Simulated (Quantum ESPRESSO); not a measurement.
# Magnetic state of CeSb from several starts

Aim: find out which collinear order of CeSb costs least.

Main program and level: Quantum ESPRESSO 7.5; PBE with U = 4.8 eV on Ce f (atomic projectors); plane waves with SSSP 1.3 efficiency PBE potentials, no spin-orbit coupling.

The database entry behind the starting cell differs from later determinations by our own check (about 0.3 % short), so it need not match the best structure at ambient conditions.

### Step 1. The structure

The structure is cubic, space group Fm-3m (No. 225). The conventional cell has a = 6.399 Å, b = 6.399 Å, c = 6.399 Å, α = 90.00°, β = 90.00°, γ = 90.00°. Nearest to Ce lie 6 Sb at 3.20 Å. Nearest to Sb lie 6 Ce at 3.20 Å. Farther neighbours are not listed.

The cell comes from the Crystallography Open Database.

### Step 2. Start 1: ferro +

The signs are those of the starting moments on the seeded atoms, the atoms that are given a moment.

pw.in reads:

```
&CONTROL
  calculation = 'scf'
  prefix = 'pwscf'
  outdir = './tmp'
  pseudo_dir = './pseudo'
  disk_io = 'nowf'
/
&SYSTEM
  ibrav = 0
  celldm(1) = 8
  nat = 2
  ntyp = 2
  ecutwfc = 62
  ecutrho = 500
  nbnd = 37
  occupations = 'smearing'
  smearing = 'fd'
  degauss = 0.00367493
  nspin = 2
  starting_magnetization(1) = 0.0833
  starting_magnetization(2) = 0
/
&ELECTRONS
  conv_thr = 4d-09
  electron_maxstep = 150
  mixing_beta = 0.3
/
ATOMIC_SPECIES
Ce    140.1160 Ce.paw.z_12.atompaw.wentzcovitch.v1.2.upf
Sb    121.7600 sb_pbe_v1.4.uspp.F.UPF
CELL_PARAMETERS alat
   0.0000000000000    0.7557723419675    0.7557723419675
   0.7557723419675    0.0000000000000    0.7557723419675
   0.7557723419675    0.7557723419675    0.0000000000000
ATOMIC_POSITIONS crystal
Ce      0.0000000000    0.0000000000    0.0000000000
Sb      0.5000000000    0.5000000000    0.5000000000
K_POINTS automatic
8 8 8 0 0 0
HUBBARD {atomic}
U Ce-4f 4.8000
```

On the command line:

```console
$ OMP_NUM_THREADS=1 mpirun -n 4 pw.x -nk 4 -in pw.in > pw.out
```

The log of the run:

```text
Program PWSCF v.7.5 starts

     file Ce.paw.z_12.atompaw.wentzcovitch.v1.2.upf: wavefunction(s)  6S 0P 5D 0D 4F 0F renormalized
     Message from routine setup:
     using ibrav=0 with symmetry is DISCOURAGED, use correct ibrav instead

     K-points division:     npool     =       4
     Subspace diagonalization in iterative solution of the eigenvalue problem:

     G-vector sticks info
     --------------------
     sticks:   dense  smooth     PW     G-vecs:    dense   smooth      PW
     Sum        2527    1261    367                83659    29123    4645

     Using Slab Decomposition

     bravais-lattice index     =            0
     lattice parameter (alat)  =       8.0000  a.u.
     unit-cell volume          =     442.0516 (a.u.)^3
     number of atoms/cell      =            2
     number of atomic types    =            2
     number of electrons       =        27.00
     number of Kohn-Sham states=           37
     kinetic-energy cutoff     =      62.0000  Ry
     charge density cutoff     =     500.0000  Ry
     scf convergence threshold =      4.0E-09
     mixing beta               =       0.3000
     number of iterations used =            8  plain     mixing
     Exchange-correlation=  SLA  PW   PBX  PBC
                           (   1   4   3   4   0   0   0)
     Hubbard projectors: atomic
     Hubbard parameters of DFT+U (Dudarev formulation) in eV:
     U(Ce-4f) =  4.8000

     Internal variables: lda_plus_u =T, lda_plus_u_kind = 0

     Internal variables: orbital_resolved =F, hub_pot_fix =F, apply_U = F

     celldm(1)=   8.000000  celldm(2)=   0.000000  celldm(3)=   0.000000
     celldm(4)=   0.000000  celldm(5)=   0.000000  celldm(6)=   0.000000

     crystal axes: (cart. coord. in units of alat)
               a(1) = (   0.000000   0.755772   0.755772 )
               a(2) = (   0.755772   0.000000   0.755772 )
               a(3) = (   0.755772   0.755772   0.000000 )

     reciprocal axes: (cart. coord. in units 2 pi/alat)
               b(1) = ( -0.661575  0.661575  0.661575 )
               b(2) = (  0.661575 -0.661575  0.661575 )
               b(3) = (  0.661575  0.661575 -0.661575 )

     PseudoPot. # 1 for Ce read from file:
     Ce.paw.z_12.atompaw.wentzcovitch.v1.2.upf
     Pseudo is Projector augmented-wave + core cor, Zval = 12.0
     Generated using ATOMPAW code
     Shape of augmentation charge: BESSEL
     Using radial grid of 1102 points,  8 beta functions with:
                l(1) =   0
                l(2) =   0
                l(3) =   1
                l(4) =   1
                l(5) =   2
                l(6) =   2
                l(7) =   3
                l(8) =   3
     Q(r) pseudized with 0 coefficients

     PseudoPot. # 2 for Sb read from file:
     sb_pbe_v1.4.uspp.F.UPF
     Pseudo is Ultrasoft + core correction, Zval = 15.0
     Generated by new atomic code, or converted to UPF format
     Using radial grid of  891 points,  6 beta functions with:
                l(1) =   0
                l(2) =   0
                l(3) =   1
                l(4) =   1
                l(5) =   2
                l(6) =   2
     Q(r) pseudized with  8 coefficients,  rinner =    1.350   1.350   1.350
                                                       1.350   1.350

     atomic species   valence    mass     pseudopotential
     Ce               12.00   140.11600     Ce( 1.00)
     Sb               15.00   121.76000     Sb( 1.00)

     Starting magnetic structure
     atomic species   magnetization
     Ce              0.083
     Sb              0.000

     48 Sym. Ops., with inversion, found

   Cartesian axes

     site n.     atom                  positions (alat units)
         1        Ce     tau(   1) = (   0.0000000   0.0000000   0.0000000  )
         2        Sb     tau(   2) = (   0.7557723   0.7557723   0.7557723  )

     number of k points=    29  Fermi-Dirac smearing, width (Ry)=  0.0037
                       cart. coord. in units 2pi/alat
        k(    1) = (   0.0000000   0.0000000   0.0000000), wk =   0.0019531
        k(    2) = (   0.0826969   0.0826969  -0.0826969), wk =   0.0156250
        k(    3) = (   0.1653937   0.1653937  -0.1653937), wk =   0.0156250
        k(    4) = (   0.2480906   0.2480906  -0.2480906), wk =   0.0156250
        k(    5) = (  -0.3307874  -0.3307874   0.3307874), wk =   0.0078125
        [... 24 further k-points ...]

     Dense  grid:    83659 G-vectors     FFT dimensions: (  64,  64,  64)

     Smooth grid:    29123 G-vectors     FFT dimensions: (  45,  45,  45)

     Generating pointlists ...
     new r_m :   0.3118 (alat units)  2.4940 (a.u.) for type    1
     new r_m :   0.3118 (alat units)  2.4940 (a.u.) for type    2

     Initial potential from superposition of free atoms

     starting charge      25.9930, renormalised to      27.0000

     STARTING HUBBARD OCCUPATIONS:

     =================== HUBBARD OCCUPATIONS ===================
     ------------------------ ATOM    1 ------------------------
     Tr[ns(  1)] (up, down, total) =   1.00000  0.00000  1.00000
     Atomic magnetic moment for atom   1 =   1.00000
     [... lines left out ...]
     Number of occupied Hubbard levels =    1.0000

     Atomic wfc used for Hubbard projectors are NOT orthogonalized

     Starting wfcs are   41 randomized atomic wfcs
     Checking if some PAW data can be deallocated...

     Self-consistent Calculation

     iteration #  1     ecut=    62.00 Ry     beta= 0.30
     Davidson diagonalization with overlap
     ethr =  1.00E-02,  avg # of iterations =  7.0

     =================== HUBBARD OCCUPATIONS ===================
     ------------------------ ATOM    1 ------------------------
     Tr[ns(  1)] (up, down, total) =   0.09887  0.05590  0.15477
     Atomic magnetic moment for atom   1 =   0.04297
     [... lines left out ...]
     Number of occupied Hubbard levels =    0.1548

     total energy              =    -666.88585455 Ry
     estimated scf accuracy    <       1.02255013 Ry

     total magnetization       =     0.22 Bohr mag/cell
     absolute magnetization    =     0.25 Bohr mag/cell

     iteration #  2     ecut=    62.00 Ry     beta= 0.30
     Davidson diagonalization with overlap
     ethr =  3.79E-03,  avg # of iterations =  1.2

     total energy              =    -666.94276494 Ry
     estimated scf accuracy    <       0.22196527 Ry

     total magnetization       =     0.99 Bohr mag/cell
     absolute magnetization    =     1.08 Bohr mag/cell

     iteration #  3     ecut=    62.00 Ry     beta= 0.30
     Davidson diagonalization with overlap
     ethr =  8.22E-04,  avg # of iterations =  1.9

     negative rho (up, down):  0.000E+00 3.761E-06

     total energy              =    -666.93222012 Ry
     estimated scf accuracy    <       0.19461351 Ry

     total magnetization       =     0.34 Bohr mag/cell
     absolute magnetization    =     0.38 Bohr mag/cell

     [... further iterations left out ...]

     iteration # 19     ecut=    62.00 Ry     beta= 0.30
     Davidson diagonalization with overlap
     ethr =  1.30E-09,  avg # of iterations =  2.4

     negative rho (up, down):  0.000E+00 2.578E-03

     total energy              =    -666.97953280 Ry
     estimated scf accuracy    <       0.00000022 Ry

     total magnetization       =     0.77 Bohr mag/cell
     absolute magnetization    =     0.84 Bohr mag/cell

     iteration # 20     ecut=    62.00 Ry     beta= 0.30
     Davidson diagonalization with overlap
     ethr =  8.09E-10,  avg # of iterations =  1.0

     negative rho (up, down):  0.000E+00 2.577E-03

     total energy              =    -666.97953286 Ry
     estimated scf accuracy    <       0.00000003 Ry

     total magnetization       =     0.77 Bohr mag/cell
     absolute magnetization    =     0.84 Bohr mag/cell

     iteration # 21     ecut=    62.00 Ry     beta= 0.30
     Davidson diagonalization with overlap
     ethr =  1.20E-10,  avg # of iterations =  1.2

     negative rho (up, down):  0.000E+00 2.576E-03

     total energy              =    -666.97953284 Ry
     estimated scf accuracy    <       0.00000005 Ry

     total magnetization       =     0.77 Bohr mag/cell
     absolute magnetization    =     0.84 Bohr mag/cell

     iteration # 22     ecut=    62.00 Ry     beta= 0.30
     Davidson diagonalization with overlap
     ethr =  1.20E-10,  avg # of iterations =  1.0

     negative rho (up, down):  0.000E+00 2.573E-03

     Magnetic moment per site  (integrated on atomic sphere of radius R)
     atom   1 (R=0.312)  charge=  9.4101  magn=  0.7428
     atom   2 (R=0.312)  charge= 13.5848  magn= -0.0287

     End of self-consistent calculation

     =================== HUBBARD OCCUPATIONS ===================
     ------------------------ ATOM    1 ------------------------
     Tr[ns(  1)] (up, down, total) =   0.84847  0.08604  0.93451
     Atomic magnetic moment for atom   1 =   0.76243
     [... lines left out ...]
     Number of occupied Hubbard levels =    0.9345

     [... lines left out ...]
     the Fermi energy is    10.9270 ev

!    total energy              =    -666.97953285 Ry
     estimated scf accuracy    <          1.5E-09 Ry
     smearing contrib. (-TS)   =      -0.00633334 Ry
     internal energy E=F+TS    =    -666.97319951 Ry

     The total energy is F=E-TS. E is the sum of the following terms:
     one-electron contribution =     -95.64077403 Ry
     hartree contribution      =      63.38400475 Ry
     xc contribution           =     -57.74690920 Ry
     ewald contribution        =    -172.35001106 Ry
     Hubbard energy            =       0.14644459 Ry
     one-center paw contrib.   =    -404.76595457 Ry

     total magnetization       =     0.77 Bohr mag/cell
     absolute magnetization    =     0.84 Bohr mag/cell

     convergence has been achieved in  22 iterations

=------------------------------------------------------------------------------=
   JOB DONE.
=------------------------------------------------------------------------------=
```

It took 2.2 min on 4 MPI ranks of Intel Xeon Platinum 8223CL at 3.00GHz (Skylake/Cascade Lake), shared host; peak memory 1.4 GiB; 8.6 min of CPU time.

Spin moment in the atom's sphere by atom:

| atom | spin moment in the atom's sphere (μB) |
| --- | --- |
| Ce1 | 0.743 |
| Sb2 | -0.029 |

Numbers from this step:

```yaml
smearing_term_ts: 0.08617 eV
magnetization: 0.775 μB
absolute_magnetization: 0.837 μB
final_state: ferromagnetic
```

[end of part 1 of 2]

[Logs and program files are shortened in this print: banners, set-up blocks, solver, clock and traceback lines can be left out without a mark of their own.]

[Logs are printed without paths, hosts, clocks, repeated set-up lines and the standing remarks that a program may print on its own settings, such as how far it seeks lower states.]

[Hosts, paths, dates, database ids (printed as entryN), source tags and the programs' standing remarks are cut or masked in the printed files.]

[Where a cell is said to come from a database of computed structures, the database is the Materials Project.]
